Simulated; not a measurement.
# Te (trigonal tellurium) as a reference phase

Aim: the relaxed structure and energy per atom of Te (trigonal tellurium), a reference for formation energies.

Calculated with an electronic-structure code; plane-wave PAW DFT, PBEsol; relaxation of a reference phase for chemical potentials; PAW set soft_1.

The database entry behind the starting cell differs from later determinations by our own check (inner coordinate of an old entry), so it need not match the best structure at ambient conditions.

**1. Set-up**

The structure is trigonal, space group P3_121 (No. 152). The conventional cell has a = 4.454 Å, b = 4.454 Å, c = 5.924 Å, α = 90.00°, β = 90.00°, γ = 120.00°. Nearest to Te lie 2 Te at 2.86 Å.

**2. Reference phase**

Lattice and positions are set free, within the symmetry that the program keeps.

Input file Te.pbesol/input.yaml:

```yaml
crystal:
  lattice:
    - [4.454, 0.0, 0.0]
    - [-2.227, 3.8572771485, 0.0]
    - [0.0, 0.0, 5.924]
  atoms:
    - { symbol: Te, position: [0.269, 0.0, 0.3333333333] }
    - { symbol: Te, position: [0.0, 0.269, 0.6666666667] }
    - { symbol: Te, position: [0.731, 0.731, 0.0] }
basis:
  ecutwfc: 420
  xc_grid: 2
hamiltonian:
  xc: pbesol
  pseudopotentials: { kind: paw, paw: { folder: soft_1 }, xc_functional: pbe }
kpoints:
  mp_grid: { grid: [10, 10, 7] }
scf:
  occupations: { method: fermi_dirac, width: 0.05 }
  max_iter: 150
output:
  forces: true
  stress: true
relax:
  f_tol: 0.01
  max_steps: 60
  cell: {}
checkpoint:
  write: "../Te.pbesol.run"
  compress: false
  write_wavefunctions: false
  write_every: 100000
```

The run is started by

```console
dft run input.yaml --threads 4 --pin off --max-ram 13189MiB --backend cpu --events-out ev --progress --plain --runs-dir out
```

Numbers of over 12 decimals in the logs are rounded to 6 here.

What it wrote:

```text
[... repeated set-up lines and file paths are left out, and long positions are rounded to six places ...]
Engine: dft, aarch64-unknown-linux-gnu
Pseudopotentials: kind: paw
Pseudopotential: Te, paw, valence charge 16, recommended cutoff 420 eV (normal), soft_1/Te.paw
Functional definition: PBEsol
  exchange = pbesol_x
  correlation = pbesol_c
Crystal: 3 atoms, lattice volume = 101.776 Å³
Basis set: ecut = 420 eV, 1993 PW (Γ), exchange–correlation on 60×60×80 points (8 copies of the dense FFT grid, shifted against one another)
Bands: 29, of which v1, the nominal top of the filled ones, is band 24 counted from 1 (23 counted from 0)
Symmetry: 6 space group operations
Space group: P3121 (ITA 152), of the structure as read, at distance tolerance 4.7e-5 Å
k-points: 80 of 700 (time reversal used)
Non-local potential: Te, projectors of the file, l = 0: 2, l = 1: 2, l = 2: 2, l = 3: 1
PAW form: soft (Blöchl's): semilocal exchange-correlation on the pseudo side does not see the compensation charge
PAW frozen core: Te, regenerated for the run's functional, and the local potential with it (the file was generated under x = pbe(κ = 0.804, μ = 0.219515), c = pbe(β = 0.066725))
PAW one-centre angular grid: Te, 590 points (default); XC on 64 Gauss nodes
Initial density: superposition of atomic densities (chi_scale 0.1, normalization cell)
Initial wavefunctions: pseudopotential atomic-orbital guess
Functional: x = pbesol(κ = 0.804, μ = 0.123457), c = pbesol(β = 0.046)
SCF iter   1: F=—  HF=-20704.806777 eV  |F-HF|=—  |Δ(HF+E_count)|=         —  Δρ=1.54e-2  dr2=1.79e-1  ethr=3.10e-3  ⟨swp⟩=9.7  Hψ=12411  notcnv=0
preconditioner: auto → Resta (q_TF=auto, 2.407 Å⁻¹)  ε∞=4.3  [insulator: Δε(μ)=0.566 eV  Ē_g=8.620 eV  σ=0.050 eV  W_gap=0.99  n_scr=22 (ndim 8)  ℏωp=15.6 eV  f_vac=0.011  D(μ)=0.00/eV (n_scr^D=0)  ε∞_Penn≈4.3]
SCF iter   2: F=—  HF=-20704.780154 eV  |F-HF|=—  |Δ(HF+E_count)|=   2.66e-2  Δρ=8.82e-3  dr2=5.73e-2  ethr=3.72e-4  ⟨swp⟩=2.0  Hψ=3335  notcnv=0  defer=9
SCF iter   3: F=—  HF=-20704.770687 eV  |F-HF|=—  |Δ(HF+E_count)|=   9.47e-3  Δρ=7.33e-4  dr2=4.27e-4  ethr=1.19e-4  ⟨swp⟩=3.0  Hψ=3642  notcnv=0  defer=9
SCF iter   4: F=—  HF=-20704.770812 eV  |F-HF|=—  |Δ(HF+E_count)|=   1.25e-4  Δρ=2.37e-4  dr2=5.01e-5  ethr=8.89e-7  ⟨swp⟩=2.0  Hψ=4234  notcnv=0  defer=9
SCF iter   5: F=—  HF=-20704.770833 eV  |F-HF|=—  |Δ(HF+E_count)|=   2.15e-5  Δρ=8.65e-5  dr2=8.94e-6  ethr=1.04e-7  ⟨swp⟩=2.1  Hψ=4230  notcnv=0  defer=9
SCF iter   6: F=—  HF=-20704.770839 eV  |F-HF|=—  |Δ(HF+E_count)|=   5.67e-6  Δρ=1.81e-5  dr2=4.91e-7  ethr=1.86e-8  ⟨swp⟩=2.0  Hψ=3080  notcnv=0  defer=9
SCF iter   7: F=-20704.770839 eV  HF=-20704.770839 eV  |F-HF|=1.40e-8  |Δ(HF+E_count)|=   5.21e-7  Δρ=3.12e-6  dr2=1.05e-8  ethr=2.08e-10  ⟨swp⟩=5.0  Hψ=7907  notcnv=0
SCF 1 converged in 7 iterations: F = -20704.770839 eV  dr2 = 1.05e-8
  greatest PAW one-centre occupation: 0.998 electrons in one spin orbital (limit 2), on the Te atom at site 1 (counted from 0), in its partial waves of l = 2
relax step   1: F+E_penalty+E_count = -20704.77083947 eV  Δ(F+E_penalty+E_count) = +0.000e0 eV  max|allowed force component| = 1.068e-1 eV/Å  Δτ_max = 0.0000 Å  P = -0.950 GPa  Ω = 101.776 Å³  (7 SCF iters, dr2 threshold 1.00e-7 eV, accepted)
[... the SCF cycles and remarks between the steps are left out from here to the last step ...]
relax step   2: F+E_penalty+E_count = -20704.79376901 eV  Δ(F+E_penalty+E_count) = -2.293e-2 eV  max|allowed force component| = 1.317e-1 eV/Å  Δτ_max = 0.0336 Å  P = +0.439 GPa  Ω = 97.306 Å³  energy of the carried Pulay correction = +9.069e-4 eV  (5 SCF iters, dr2 threshold 3.00e-7 eV, accepted)
relax step   3: F+E_penalty+E_count = -20704.80244825 eV  Δ(F+E_penalty+E_count) = -8.679e-3 eV  max|allowed force component| = 2.195e-3 eV/Å  Δτ_max = 0.0338 Å  P = +0.134 GPa  Ω = 96.220 Å³  energy of the carried Pulay correction = +1.138e-3 eV  (5 SCF iters, dr2 threshold 3.00e-7 eV, accepted)
relax step   4: F+E_penalty+E_count = -20704.80340736 eV  Δ(F+E_penalty+E_count) = -9.591e-4 eV  max|allowed force component| = 4.806e-3 eV/Å  Δτ_max = 0.0008 Å  P = +0.006 GPa  Ω = 96.183 Å³  energy of the carried Pulay correction = +1.146e-3 eV  (3 SCF iters, dr2 threshold 3.00e-7 eV, accepted)
relax step   5: F+E_penalty+E_count = -20704.80347575 eV  Δ(F+E_penalty+E_count) = -6.840e-5 eV  max|allowed force component| = 1.058e-3 eV/Å  Δτ_max = 0.0009 Å  P = +0.002 GPa  Ω = 96.146 Å³  energy of the carried Pulay correction = +1.154e-3 eV  (4 SCF iters, dr2 threshold 1.14e-8 eV, accepted)
Initial wavefunctions: pseudopotential atomic-orbital guess (no wavefunctions were taken with the density)
iter 1 solved again at ethr=2.52e-7 eV; its pass at ethr=3.10e-3 eV (dr2=1.21e-4 eV) is discarded
SCF iter   1: F=—  HF=-20704.802375 eV  |F-HF|=—  |Δ(HF+E_count)|=         —  Δρ=6.78e-5  dr2=1.03e-6  ethr=2.52e-7  ⟨swp⟩=3.0  Hψ=18323  notcnv=0
SCF iter   2: F=—  HF=-20704.802377 eV  |F-HF|=—  |Δ(HF+E_count)|=   2.02e-6  Δρ=3.34e-5  dr2=2.05e-7  ethr=2.14e-9  ⟨swp⟩=2.0  Hψ=4241  notcnv=0
SCF iter   3: F=—  HF=-20704.802377 eV  |F-HF|=—  |Δ(HF+E_count)|=   2.93e-7  Δρ=5.05e-6  dr2=6.07e-9  ethr=4.28e-10  ⟨swp⟩=2.0  Hψ=4260  notcnv=0
SCF iter   4: F=—  HF=-20704.802377 eV  |F-HF|=—  |Δ(HF+E_count)|=   9.21e-9  Δρ=4.58e-7  dr2=1.75e-10  ethr=1.26e-11  ⟨swp⟩=3.0  Hψ=4354  notcnv=0
SCF iter   5: F=-20704.802377 eV  HF=-20704.802377 eV  |F-HF|=7.28e-12  |Δ(HF+E_count)|=  8.00e-11  Δρ=1.43e-7  dr2=1.72e-11  ethr=1.00e-12  ⟨swp⟩=6.7  Hψ=11151  notcnv=0
SCF 6 converged in 5 iterations: F = -20704.802377 eV  dr2 = 1.72e-11
relax step   6: F+E_penalty+E_count = -20704.80237692 eV  Δ(F+E_penalty+E_count) = +1.099e-3 eV  max|allowed force component| = 8.798e-4 eV/Å  Δτ_max = 0.0000 Å  P = -0.002 GPa  Ω = 96.146 Å³  stress off target by 2.40e-3 GPa  SCF on the basis re-selected at this cell (its energy is not comparable with the rows above)  (5 SCF iters)
basis re-selected at this cell: Δ(F+E_penalty+E_count) = +1.099e-3 eV, ΔP = -0.003 GPa vs the last step (what re-selecting the basis moved, of the pressure what is left beyond the Pulay correction that the steps carried, after the strain that the cell walked [...]
SCF converged after 5 iterations
Free energy (F): -20704.802377 eV
Harris-Foulkes:  -20704.802377 eV  (|F-HF|=7.28e-12)
Internal energy: -20704.801907 eV  (E = F + TS)
E sigma→0 (E₀):  -20704.802142 eV
Entropy (-TS):   -0.000470 eV (-0.157 meV/atom)
Fermi energy:    9.598648 eV
--- Per-component energies (eV) ---
  E_band       = -766.069213
  E_kinetic    = 516.772787
  E_local      = -4729.640227  (includes V_loc(G=0)·N_el)
  E_nonlocal   = 200.690548
  E_hartree    = 2364.771234
  E_xc         = -366.008259
  E_vxc        = -307.266384  (∫ρ·V_xc dr)
  E_paw        = -13773.515925  (= ΣΔE_a)
  E_vpaw       = -1176.168659  (= ΣTr[D̂ρ^β])
  E_aug_tail   = 0.000249  (compensation charges beyond the density's cutoff)
  E_ewald      = -4918.996748
  E_core_change = 1.124434  (= ΣΔE_core)
  E_smearing   = -0.000470  (= −TS)
  E_closure    = 0.000000  (closes the sum)
  Σ components = -20704.802377   (vs F -20704.802377, Δ=0.00e0)
--- Forces (eV/Å), atoms counted from 1 ---
  atom   1  Te    -0.00087977     0.00000000    -0.00000000
  atom   2  Te     0.00043988    -0.00076190     0.00000000
  atom   3  Te     0.00043988     0.00076190    -0.00000000
  max |Σ_I F_I| component: 2.78e-17 eV/Å
--- Stress (GPa, compression-positive) ---
       -0.002396       0.000000       0.000000
        0.000000      -0.002396      -0.000000
        0.000000      -0.000000      -0.001088
  P = ⅓ Tr σ = -0.0020 GPa (-0.020 kbar)
--- Relaxed structure (5 steps of the walk, 5 accepted, 1 SCFs on fresh bases) ---
  F+E_penalty+E_count = -20704.80237692 eV   max|allowed force component| = 8.798e-4 eV/Å   (the final SCF, on the basis selected at the relaxed cell)
  cell:  # Å, volume = 96.1463 Å³
    - [4.318628, 0.0, 0.0]
    - [-2.159314, 3.740041, 0]
    - [0.0, 0, 5.952650]
  atoms:
    - { symbol: Te, position: [0.284102, 0, 0.333333] }
    - { symbol: Te, position: [-2.7755575615628914e-17, 0.284102, 0.666667] }
    - { symbol: Te, position: [0.715898, 0.715898, 0] }
```

Elapsed: 20 s, on 4 threads of Arm Neoverse V2, shared host; peak memory 0.46 GiB.

Relaxation path:

| step | energy less that of the first step (eV) | largest force component (eV/Å) | pressure (GPa) | volume (Å³) |
| --- | --- | --- | --- | --- |
| 1 | 0.0000 | 0.1068 | -0.95 | 101.78 |
| 2 | -0.0229 | 0.1317 | 0.44 | 97.31 |
| 3 | -0.0316 | 0.0022 | 0.13 | 96.22 |
| 4 | -0.0326 | 0.0048 | 0.01 | 96.18 |
| 5 | -0.0326 | 0.0011 | 0.00 | 96.15 |
| 6* | -0.0315 | 0.0009 | 0.00 | 96.15 |

Relaxation steps marked * repeat the geometry before them on a plane-wave basis chosen anew for their cell, so energy and pressure can jump there.

The run keeps the 6 symmetry operations that it works with, so distortions that break them were not tested.

| conventional cell, symmetrised | before | after | change |
| --- | --- | --- | --- |
| a (Å) | 4.454 | 4.319 | -3.0 % |
| b (Å) | 4.454 | 4.319 | -3.0 % |
| c (Å) | 5.924 | 5.953 | +0.5 % |
| volume (Å³/atom) | 33.93 | 32.05 | -5.5 % |

The atoms that moved most (Å, as changes of fractional coordinates times the final cell):

| atom | dx | dy | dz | length |
| --- | --- | --- | --- | --- |
| Te3 | -0.033 | -0.056 | 0.000 | 0.065 |
| Te1 | 0.065 | 0.000 | 0.000 | 0.065 |
| Te2 | -0.033 | 0.056 | 0.000 | 0.065 |

The relaxed structure:

```xyz
3
Lattice="4.3186 0.0000 0.0000 -2.1593 3.7400 0.0000 0.0000 0.0000 5.9526" Properties=species:S:1:pos:R:3 pbc="T T T"
Te    1.2269    0.0000    1.9842
Te   -0.6135    1.0626    3.9684
Te    1.5458    2.6775    0.0000
```

This step gave:

- energy per atom on the program's zero: -6901.6007 eV

The relaxation ends with a largest force component of 8.8e-4 eV/Å and a pressure of 0.00 GPa.

**3. Summary of results**

* volume per atom, start and end: 33.93 and 32.05 Å³
* cell vectors at the end, lengths: 4.319, 4.319, 5.953 Å

**Reading.** The cell shrank by 5.5 % in volume. First to last step the energy falls by 0.032 eV, across changes of basis; the largest move, 0.07 Å, is that of Te3 and 2 other atoms alike. The energy per atom is on the program's own zero and has a meaning only in differences between runs alike.

[Logs are printed without paths, hosts, clocks, repeated set-up lines and the standing remarks that a program may print on its own settings, such as how far it seeks lower states.]

[Elemental Th, Pa, Ac and Ra were run at their measured lattice, without relaxation.]

[Hosts, paths, dates, database ids (printed as entryN), source tags and the programs' standing remarks are cut or masked in the printed files.]
